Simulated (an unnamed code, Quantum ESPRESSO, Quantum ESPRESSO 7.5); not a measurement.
# Na(110), 5 layers: vacuum level and surface dipole

Aim: the work function of each face of Na(110), 5 layers, and how it moves with functional, pseudopotentials and boundary condition.

Program: Quantum ESPRESSO 7.5. Level of theory: plane-wave DFT, PBE, GBRV ultrasoft pseudopotentials (geometry and cross-check by the unnamed code with PAW datasets; geometry under PBE). Results are calculated unless marked as measured.

Experimental background.

“Anisotropic work function of elemental crystals” (2019, arxiv:1902.07811) quotes from earlier work for Na (polycrystalline sample, no single face): work function, loosely compared (polycrystalline sample, no single face) 2.75 eV.

### Step 1. The starting structure

The cell holds 5 atoms: 5 Na. Its edges and angles: a = 3.663 Å, b = 3.663 Å, c = 27.964 Å, α = 90.0°, β = 90.0°, γ = 70.5°. It derives from Na. Vacuum lies along c.

### Step 2. Relaxation with the unnamed code

The geometry comes first, from a plane-wave PAW code, so that the later runs on this slab share one structure.

File input.yaml:

```yaml
crystal:
  lattice:
    - [2.9910616844, -2.115, 0.0]
    - [2.9910616844, 2.115, 0.0]
    - [0.0, 0.0, 27.9642467377]
  atoms:
    - { symbol: Na, position: [0.0, 0.0, 0.2860795814] }
    - { symbol: Na, position: [0.5, 0.5, 0.3930397907] }
    - { symbol: Na, position: [0.0, 0.0, 0.5] }
    - { symbol: Na, position: [0.5, 0.5, 0.6069602093] }
    - { symbol: Na, position: [0.0, 0.0, 0.7139204186] }
kpoints:
  mp_grid: { grid: [8, 8, 1] }
hamiltonian:
  xc: pbe
scf:
  occupations: { method: fermi_dirac, width: 0.1 }
  convergence: { dr2_threshold: 1.0e-08 }
efield:
  axis: 3
  dipole_correction: true
  ramp_position: 0.97
  ramp_width: 0.04
relax:
  f_tol: 0.01
  constraints: [{ sites: [2] }]
output:
  write_potential: true
  write_density: true
  volumetric_format: npy
```

On the command line:

```
> dft run input.yaml --threads 4 --pin off --max-ram 8192MiB --backend cpu --events-out ev --progress --plain --runs-dir out
```

Numbers of over 12 decimals in the logs are rounded to 6 here.

The program printed:

```text
Engine: dft, aarch64-unknown-linux-gnu
Pseudopotentials: kind: paw
Pseudopotential: Na, paw, valence charge 9, recommended cutoff 420 eV (normal), Na.paw
Functional definition: PBE
  parameter kappa = 0.804
  parameter beta = 0.066725
  exchange = pbe_x(kappa = kappa, mu = beta*pi^2/3)
  correlation = pbe_c(beta = beta)
Crystal: 5 atoms, lattice volume = 353.809 Å³
Basis set: ecut = 420 eV, 6855 PW (Γ), exchange–correlation on 50×50×384 points (8 copies of the dense FFT grid, shifted against one another)
Bands: 28, of which v1, the nominal top of the filled ones, is band 23 counted from 1 (22 counted from 0)
Symmetry: 4 space group operations
k-points: 21 of 64
Non-local potential: Na, projectors of the file, l = 0: 3, l = 1: 2, l = 2: 1
PAW form: soft (Blöchl's): semilocal exchange-correlation on the pseudo side does not see the compensation charge
PAW one-centre angular grid: Na, 110 points (default); XC on 64 Gauss nodes
Initial density: superposition of atomic densities (neutral atoms: chi_scale 0, normalization atom), corrected by the library's trained network
Initial wavefunctions: pseudopotential atomic-orbital guess
Functional: x = pbe(κ = 0.804, μ = 0.219515), c = pbe(β = 0.066725)
SCF iter   1: F=—  HF=-7431.834645 eV  |F-HF|=—  |Δ(HF+E_count)|=         —  Δρ=2.08e-3  dr2=8.25e-1  ethr=1.77e-3  p=-0.000 e·Å  D=-8.52e-5 V/Å  ΔV_dip=0.00 eV  dr2_dipole=6.41e-6  V_vac-E_F(+/−)=3.03/3.03 eV  ⟨swp⟩=8.0  Hψ=2740  notcnv=0
efield: sawtooth ramp at fractional position 0.9700 (set: `efield.ramp_position`, or a place that a band, a saddle search or an elastic batch's reference lends), width 0.0400; the density the first Hamiltonian is built on has a dipole p = -0.000 e·Å; the dipole correction subtracts the counter field D = -8.52e-5 V/Å, which shifts the + side's vacuum level by +0.00 eV against the − side's; the planar-averaged density in the ramp window peaks in size at 2.2e-5 e/Å³
preconditioner: auto → LDOS  [metal: Δε(μ)=0.093 eV  Ē_g=3.066 eV  σ=0.100 eV  W_gap=0.22  n_scr=36 (ndim 8)  ℏωp=4.4 eV  f_vac=0.430  D(μ)=2.63/eV (n_scr^D=10)  β→1.0]
SCF iter   2: F=—  HF=-7431.782047 eV  |F-HF|=—  |Δ(HF+E_count)|=   5.26e-2  Δρ=5.13e-4  dr2=1.36e-3  ethr=1.77e-3  p=0.000 e·Å  D=1.25e-5 V/Å  ΔV_dip=-0.00 eV  dr2_dipole=3.54e-7  V_vac-E_F(+/−)=2.86/2.86 eV  ⟨swp⟩=1.6  Hψ=774  notcnv=0
SCF iter   3: F=—  HF=-7431.782350 eV  |F-HF|=—  |Δ(HF+E_count)|=   3.04e-4  Δρ=3.05e-4  dr2=4.44e-4  ethr=3.02e-6  p=0.000 e·Å  D=8.80e-6 V/Å  ΔV_dip=-0.00 eV  dr2_dipole=9.07e-9  V_vac-E_F(+/−)=2.86/2.86 eV  ⟨swp⟩=2.0  Hψ=1071  notcnv=0
SCF iter   4: F=—  HF=-7431.782255 eV  |F-HF|=—  |Δ(HF+E_count)|=   9.55e-5  Δρ=1.01e-4  dr2=3.08e-5  ethr=9.86e-7  p=0.000 e·Å  D=1.04e-5 V/Å  ΔV_dip=-0.00 eV  dr2_dipole=2.01e-11  V_vac-E_F(+/−)=2.86/2.86 eV  ⟨swp⟩=2.0  Hψ=1008  notcnv=0
SCF iter   5: F=—  HF=-7431.782231 eV  |F-HF|=—  |Δ(HF+E_count)|=   2.35e-5  Δρ=1.67e-5  dr2=3.23e-6  ethr=6.85e-8  p=0.000 e·Å  D=1.04e-5 V/Å  ΔV_dip=-0.00 eV  dr2_dipole=1.04e-11  V_vac-E_F(+/−)=2.86/2.86 eV  ⟨swp⟩=2.0  Hψ=1064  notcnv=0
SCF iter   6: F=—  HF=-7431.782294 eV  |F-HF|=—  |Δ(HF+E_count)|=   6.28e-5  Δρ=2.42e-6  dr2=1.12e-7  ethr=7.18e-9  p=0.000 e·Å  D=1.03e-5 V/Å  ΔV_dip=-0.00 eV  dr2_dipole=2.66e-13  V_vac-E_F(+/−)=2.86/2.86 eV  ⟨swp⟩=1.9  Hψ=653  notcnv=0
SCF iter   7: F=-7431.782294 eV  HF=-7431.782294 eV  |F-HF|=2.46e-9  |Δ(HF+E_count)|=   8.60e-9  Δρ=5.71e-7  dr2=7.43e-9  ethr=2.22e-11  p=0.000 e·Å  D=1.04e-5 V/Å  ΔV_dip=-0.00 eV  dr2_dipole=3.54e-16  V_vac-E_F(+/−)=2.86/2.86 eV  ⟨swp⟩=7.9  Hψ=3201  notcnv=0
SCF 1 converged in 7 iterations: F = -7431.782294 eV  dr2 = 7.43e-9
  greatest PAW one-centre occupation: 0.999 electrons in one spin orbital (limit 2), on the Na atom at site 0 (counted from 0), in its partial waves of l = 0
relax step   1: F+E_penalty+E_count = -7431.78229420 eV  Δ(F+E_penalty+E_count) = +0.000e0 eV  max|allowed force component| = 2.477e-2 eV/Å  Δτ_max = 0.0000 Å  (7 SCF iters, accepted)
Initial density: handed on by an earlier stage of this run
Initial wavefunctions: those handed on with the density
iter 1 solved again at ethr=2.77e-6 eV; its pass at ethr=3.10e-3 eV (dr2=1.24e-3 eV) is discarded
SCF iter   1: F=—  HF=-7431.783285 eV  |F-HF|=—  |Δ(HF+E_count)|=         —  Δρ=9.75e-5  dr2=1.05e-3  ethr=2.77e-6  p=0.000 e·Å  D=1.01e-5 V/Å  ΔV_dip=-0.00 eV  dr2_dipole=6.17e-11  V_vac-E_F(+/−)=2.86/2.86 eV  ⟨swp⟩=2.0  Hψ=1918  notcnv=0
efield: sawtooth ramp at fractional position 0.9700 (set: `efield.ramp_position`, or a place that a band, a saddle search or an elastic batch's reference lends), width 0.0400; the density the first Hamiltonian is built on has a dipole p = 0.000 e·Å; the dipole correction subtracts the counter field D = 1.01e-5 V/Å, which shifts the + side's vacuum level by -0.00 eV against the − side's; the planar-averaged density in the ramp window peaks in size at 1.6e-5 e/Å³
preconditioner: auto → LDOS  [metal: Δε(μ)=0.020 eV  Ē_g=3.001 eV  σ=0.100 eV  W_gap=0.05  n_scr=36 (ndim 8)  ℏωp=4.4 eV  f_vac=0.433  D(μ)=2.69/eV (n_scr^D=10)  β→1.0]
SCF iter   2: F=—  HF=-7431.783219 eV  |F-HF|=—  |Δ(HF+E_count)|=   6.61e-5  Δρ=2.29e-5  dr2=8.78e-6  ethr=2.34e-6  p=0.000 e·Å  D=9.38e-6 V/Å  ΔV_dip=-0.00 eV  dr2_dipole=5.13e-10  V_vac-E_F(+/−)=2.85/2.85 eV  ⟨swp⟩=1.1  Hψ=590  notcnv=0
SCF iter   3: F=—  HF=-7431.783263 eV  |F-HF|=—  |Δ(HF+E_count)|=   4.39e-5  Δρ=8.41e-6  dr2=8.89e-7  ethr=1.95e-8  p=0.000 e·Å  D=9.68e-6 V/Å  ΔV_dip=-0.00 eV  dr2_dipole=1.48e-12  V_vac-E_F(+/−)=2.85/2.85 eV  ⟨swp⟩=1.8  Hψ=643  notcnv=0
SCF iter   4: F=—  HF=-7431.783263 eV  |F-HF|=—  |Δ(HF+E_count)|=   1.08e-7  Δρ=5.40e-6  dr2=9.30e-8  ethr=1.98e-9  p=0.000 e·Å  D=9.85e-6 V/Å  ΔV_dip=-0.00 eV  dr2_dipole=4.33e-13  V_vac-E_F(+/−)=2.85/2.85 eV  ⟨swp⟩=2.3  Hψ=949  notcnv=0
SCF iter   5: F=—  HF=-7431.783263 eV  |F-HF|=—  |Δ(HF+E_count)|=   2.27e-8  Δρ=1.37e-6  dr2=2.05e-8  ethr=2.22e-11  p=0.000 e·Å  D=9.87e-6 V/Å  ΔV_dip=-0.00 eV  dr2_dipole=7.54e-15  V_vac-E_F(+/−)=2.85/2.85 eV  ⟨swp⟩=7.7  Hψ=3461  notcnv=0
SCF iter   6: F=-7431.783263 eV  HF=-7431.783263 eV  |F-HF|=4.21e-10  |Δ(HF+E_count)|=   1.06e-9  Δρ=2.24e-7  dr2=1.21e-9  ethr=2.22e-11  p=0.000 e·Å  D=9.87e-6 V/Å  ΔV_dip=-0.00 eV  dr2_dipole=5.61e-15  V_vac-E_F(+/−)=2.85/2.85 eV  ⟨swp⟩=6.8  Hψ=3039  notcnv=0
SCF 2 converged in 6 iterations: F = -7431.783263 eV  dr2 = 1.21e-9
  greatest PAW one-centre occupation: 0.999 electrons in one spin orbital (limit 2), on the Na atom at site 4 (counted from 0), in its partial waves of l = 0
[...]
preconditioner: auto → LDOS  [metal: Δε(μ)=0.014 eV  Ē_g=3.033 eV  σ=0.100 eV  W_gap=0.03  n_scr=36 (ndim 8)  ℏωp=4.4 eV  f_vac=0.439  D(μ)=2.74/eV (n_scr^D=10)  β→1.0]
SCF iter   2: F=—  HF=-7431.785092 eV  |F-HF|=—  |Δ(HF+E_count)|=   3.52e-4  Δρ=1.02e-4  dr2=7.96e-4  ethr=3.02e-5  p=0.000 e·Å  D=4.25e-6 V/Å  ΔV_dip=-0.00 eV  dr2_dipole=6.94e-9  V_vac-E_F(+/−)=2.83/2.83 eV  ⟨swp⟩=1.0  Hψ=756  notcnv=0
SCF iter   3: F=—  HF=-7431.785061 eV  |F-HF|=—  |Δ(HF+E_count)|=   3.11e-5  Δρ=3.57e-5  dr2=2.41e-5  ethr=1.77e-6  p=0.000 e·Å  D=6.35e-6 V/Å  ΔV_dip=-0.00 eV  dr2_dipole=2.46e-10  V_vac-E_F(+/−)=2.83/2.83 eV  ⟨swp⟩=1.1  Hψ=591  notcnv=0
SCF iter   4: F=—  HF=-7431.785040 eV  |F-HF|=—  |Δ(HF+E_count)|=   2.14e-5  Δρ=1.23e-5  dr2=8.53e-7  ethr=5.35e-8  p=0.000 e·Å  D=7.30e-6 V/Å  ΔV_dip=-0.00 eV  dr2_dipole=1.33e-11  V_vac-E_F(+/−)=2.84/2.84 eV  ⟨swp⟩=1.9  Hψ=653  notcnv=0
SCF iter   5: F=—  HF=-7431.785101 eV  |F-HF|=—  |Δ(HF+E_count)|=   6.13e-5  Δρ=5.51e-6  dr2=1.70e-7  ethr=1.90e-9  p=0.000 e·Å  D=7.36e-6 V/Å  ΔV_dip=-0.00 eV  dr2_dipole=3.56e-12  V_vac-E_F(+/−)=2.84/2.84 eV  ⟨swp⟩=2.0  Hψ=1032  notcnv=0
SCF iter   6: F=—  HF=-7431.785101 eV  |F-HF|=—  |Δ(HF+E_count)|=   2.38e-8  Δρ=1.42e-6  dr2=1.88e-8  ethr=3.78e-10  p=0.000 e·Å  D=7.38e-6 V/Å  ΔV_dip=-0.00 eV  dr2_dipole=1.99e-13  V_vac-E_F(+/−)=2.84/2.84 eV  ⟨swp⟩=2.0  Hψ=964  notcnv=0
SCF iter   7: F=-7431.785101 eV  HF=-7431.785101 eV  |F-HF|=2.57e-9  |Δ(HF+E_count)|=   2.65e-9  Δρ=2.14e-7  dr2=4.24e-9  ethr=2.22e-11  p=0.000 e·Å  D=7.40e-6 V/Å  ΔV_dip=-0.00 eV  dr2_dipole=2.92e-14  V_vac-E_F(+/−)=2.84/2.84 eV  ⟨swp⟩=7.1  Hψ=3082  notcnv=0
SCF 3 converged in 7 iterations: F = -7431.785101 eV  dr2 = 4.24e-9
relax step   3: F+E_penalty+E_count = -7431.78510115 eV  Δ(F+E_penalty+E_count) = -1.839e-3 eV  max|allowed force component| = 5.143e-3 eV/Å  Δτ_max = 0.0730 Å  (7 SCF iters, accepted)
SCF iter   1: F=—  HF=-7431.785489 eV  |F-HF|=—  |Δ(HF+E_count)|=         —  Δρ=2.06e-4  dr2=5.76e-3  ethr=1.43e-4  p=0.000 e·Å  D=4.99e-6 V/Å  ΔV_dip=-0.00 eV  dr2_dipole=3.99e-9  V_vac-E_F(+/−)=2.84/2.84 eV  ⟨swp⟩=3.3  Hψ=1274  notcnv=0
efield: sawtooth ramp at fractional position 0.9700 (set: `efield.ramp_position`, or a place that a band, a saddle search or an elastic batch's reference lends), width 0.0400; the density the first Hamiltonian is built on has a dipole p = 0.000 e·Å; the dipole correction subtracts the counter field D = 4.99e-6 V/Å, which shifts the + side's vacuum level by -0.00 eV against the − side's; the planar-averaged density in the ramp window peaks in size at 4.7e-6 e/Å³
preconditioner: auto → LDOS  [metal: Δε(μ)=0.034 eV  Ē_g=3.039 eV  σ=0.100 eV  W_gap=0.08  n_scr=36 (ndim 8)  ℏωp=4.4 eV  f_vac=0.443  D(μ)=2.74/eV (n_scr^D=10)  β→1.0]
SCF iter   2: F=—  HF=-7431.785268 eV  |F-HF|=—  |Δ(HF+E_count)|=   2.21e-4  Δρ=4.83e-5  dr2=3.20e-5  ethr=1.28e-5  p=0.000 e·Å  D=4.35e-6 V/Å  ΔV_dip=-0.00 eV  dr2_dipole=1.60e-9  V_vac-E_F(+/−)=2.83/2.83 eV  ⟨swp⟩=1.0  Hψ=756  notcnv=0
SCF iter   3: F=—  HF=-7431.785270 eV  |F-HF|=—  |Δ(HF+E_count)|=   1.82e-6  Δρ=1.87e-5  dr2=3.86e-6  ethr=7.11e-8  p=0.000 e·Å  D=5.45e-6 V/Å  ΔV_dip=-0.00 eV  dr2_dipole=1.33e-12  V_vac-E_F(+/−)=2.83/2.83 eV  ⟨swp⟩=2.7  Hψ=921  notcnv=0
SCF iter   4: F=—  HF=-7431.785330 eV  |F-HF|=—  |Δ(HF+E_count)|=   6.05e-5  Δρ=1.19e-5  dr2=3.83e-7  ethr=8.58e-9  p=0.000 e·Å  D=5.73e-6 V/Å  ΔV_dip=-0.00 eV  dr2_dipole=1.17e-12  V_vac-E_F(+/−)=2.83/2.83 eV  ⟨swp⟩=2.0  Hψ=861  notcnv=0
SCF iter   5: F=—  HF=-7431.785330 eV  |F-HF|=—  |Δ(HF+E_count)|=   1.48e-7  Δρ=2.82e-6  dr2=6.30e-8  ethr=8.51e-10  p=0.000 e·Å  D=5.78e-6 V/Å  ΔV_dip=-0.00 eV  dr2_dipole=1.49e-12  V_vac-E_F(+/−)=2.83/2.83 eV  ⟨swp⟩=2.0  Hψ=1027  notcnv=0
SCF iter   6: F=-7431.785330 eV  HF=-7431.785330 eV  |F-HF|=2.61e-9  |Δ(HF+E_count)|=   4.75e-9  Δρ=5.04e-7  dr2=4.61e-9  ethr=2.22e-11  p=0.000 e·Å  D=5.79e-6 V/Å  ΔV_dip=-0.00 eV  dr2_dipole=4.63e-14  V_vac-E_F(+/−)=2.83/2.83 eV  ⟨swp⟩=5.4  Hψ=3376  notcnv=0
SCF 4 converged in 6 iterations: F = -7431.785330 eV  dr2 = 4.61e-9
relax step   4: F+E_penalty+E_count = -7431.78533034 eV  Δ(F+E_penalty+E_count) = -2.292e-4 eV  max|allowed force component| = 4.014e-3 eV/Å  Δτ_max = 0.0432 Å  (6 SCF iters, accepted)
NSCF: frozen V_eff on 21 k-points
the band table was solved once a step of the walk had ended and its energy, with any forces and stress, was formed, with the checks that follow a solve (2782 applications of the Hamiltonian). They found nothing against the state; the energy, forces and stress were not computed again (output.eigenvalues in the input reference)
WARN: The output density's exchange-correlation potential varies sharply where the density is thin. Do not read a vacuum level from v_tot or v_xc, or from such a field of the output density. On a cell that repeats whose density bears no net charge and no dipole along the vacuum's axis use v_es (v_loc + v_h of the components); under efield.dipole_correction with no amplitude use v_es + v_field, which holds any externa [...]
SCF converged after 6 iterations
Free energy (F): -7431.785330 eV
Harris-Foulkes:  -7431.785330 eV  (|F-HF|=2.61e-9)
Internal energy: -7431.696850 eV  (E = F + TS)
E sigma→0 (E₀):  -7431.741090 eV
Entropy (-TS):   -0.088480 eV (-17.696 meV/atom)
Fermi energy:    -0.362671 eV
Dipole field:    D = 0.000006 V/Å  (p = 0.000012 e·Å, saw-weighted, corrected)
Work function:   Φ+ = 2.8302 eV   Φ− = 2.8304 eV
Levels:          The Fermi level and band energies are counted from a zero that moves with the ramp; work functions are not
--- Per-component energies (eV) ---
  E_band       = -1304.253930
  E_kinetic    = 600.481695
  E_local      = -23189.133436  (includes V_loc(G=0)·N_el)
  E_nonlocal   = 575.459510
  E_hartree    = 10577.174290
  E_xc         = -191.267251
  E_vxc        = -245.730049  (∫ρ·V_xc dr)
  E_paw        = -1315.844126  (= ΣΔE_a)
  E_vpaw       = -199.688091  (= ΣTr[D̂ρ^β])
  E_aug_tail   = -0.000162  (compensation charges beyond the density's cutoff)
  E_efield     = 0.000000  (sawtooth field / dipole correction)
  E_vefield    = -0.000076  (∫n·V_field dr)
  E_ewald      = 5511.432629
  E_smearing   = -0.088480  (= −TS)
  E_closure    = 0.000000  (closes the sum)
  Σ components = -7431.785330   (vs F -7431.785330, Δ=0.00e0)
--- Forces (eV/Å), atoms counted from 1 ---
  atom   1  Na     0.00000000     0.00000000     0.00115249
  atom   2  Na     0.00000000     0.00000000    -0.00401421
  atom   3  Na     0.00000000     0.00000000     0.00000010
  atom   4  Na     0.00000000     0.00000000     0.00401390
  atom   5  Na     0.00000000     0.00000000    -0.00115231
  max |Σ_I F_I| component: 2.03e-8 eV/Å
--- Band table (eV; the first three rows and the last of 21) ---
  k-point 0: bands = [... 19 lower, -25.2606, -3.5271, -3.1468, -2.4807, -1.5831, -0.5239, 0.4003, 1.6079, ... 1 higher]
  k-point 1: bands = [... 19 lower, -25.2622, -3.3243, -2.9453, -2.2810, -1.3856, -0.3296, 0.5857, 1.8002, ... 1 higher]
  k-point 2: bands = [... 19 lower, -25.2638, -2.7207, -2.3451, -1.6862, -0.7981, 0.2474, 1.1427, 2.3327, ... 1 higher]
  k-point 20: bands = [... 19 lower, -25.2707, 0.4364, 0.7738, 0.9072, 1.2897, 1.3844, 1.9386, 2.2347, ... 1 higher]
--- Relaxed structure (4 steps of the walk, 4 accepted, 0 SCFs on fresh bases) ---
  F+E_penalty+E_count = -7431.78533034 eV   max|allowed force component| = 4.014e-3 eV/Å
  atoms:
    - { symbol: Na, position: [0.0, 0.0, 0.291096] }
    - { symbol: Na, position: [0.5, 0.5, 0.395429] }
    - { symbol: Na, position: [0.0, 0.0, 0.500000] }
    - { symbol: Na, position: [0.5, 0.5, 0.604571] }
    - { symbol: Na, position: [0.0, 0.0, 0.708904] }
```

The job ended after 13 s (4 threads of Arm Neoverse V2, shared host; peak memory 0.6 GiB; 45 s of CPU time).

Step by step:

```
step  energy less that of the first step (eV)  largest force component (eV/Å)
   1                                   0.0000                          0.0248
   2                                  -0.0010                          0.0210
   3                                  -0.0028                          0.0051
   4                                  -0.0030                          0.0040
```

The atoms that moved most (Å):

```
atom     dx     dy      dz  length
 Na1  0.000  0.000   0.140   0.140
 Na5  0.000  0.000  -0.140   0.140
 Na2  0.000  0.000   0.067   0.067
 Na4  0.000  0.000  -0.067   0.067
```

Final coordinates:

```xyz
5
Lattice="2.9911 -2.1150 0.0000 2.9911 2.1150 0.0000 0.0000 0.0000 27.9642" Properties=species:S:1:pos:R:3
Na    0.0000    0.0000    8.1403
Na    2.9911    0.0000   11.0579
Na    0.0000    0.0000   13.9821
Na    2.9911    0.0000   16.9064
Na    0.0000    0.0000   19.8240
```

 Held were the atoms numbered 3; the forces quoted are those on the free ones.

Numbers from this step:

| Property | Result |
| --- | --- |
| free energy | -7431.7853 eV |
| energy at zero smearing | -7431.7411 eV |
| smearing term TS | 0.08848 eV |
| Fermi energy | -0.3627 eV |
| symmetry operations | 4 |
| work function of the upper face | 2.830 eV |
| work function of the lower face | 2.830 eV |
| dipole along the normal | 1.18e-5 e·Å |

(Continued in part 2 of 5.)

[Logs are printed without paths, hosts, clocks, repeated set-up lines and the standing remarks that a program may print on its own settings, such as how far it seeks lower states.]

[Hosts, paths, dates, database ids (printed as entryN), source tags and the programs' standing remarks are cut or masked in the printed files.]

[Maps of the electrostatic potential energy from the unnamed code leave out the sawtooth potential of an applied field or a dipole correction, so their vacuum need not be flat; planar profiles and work functions include it.]
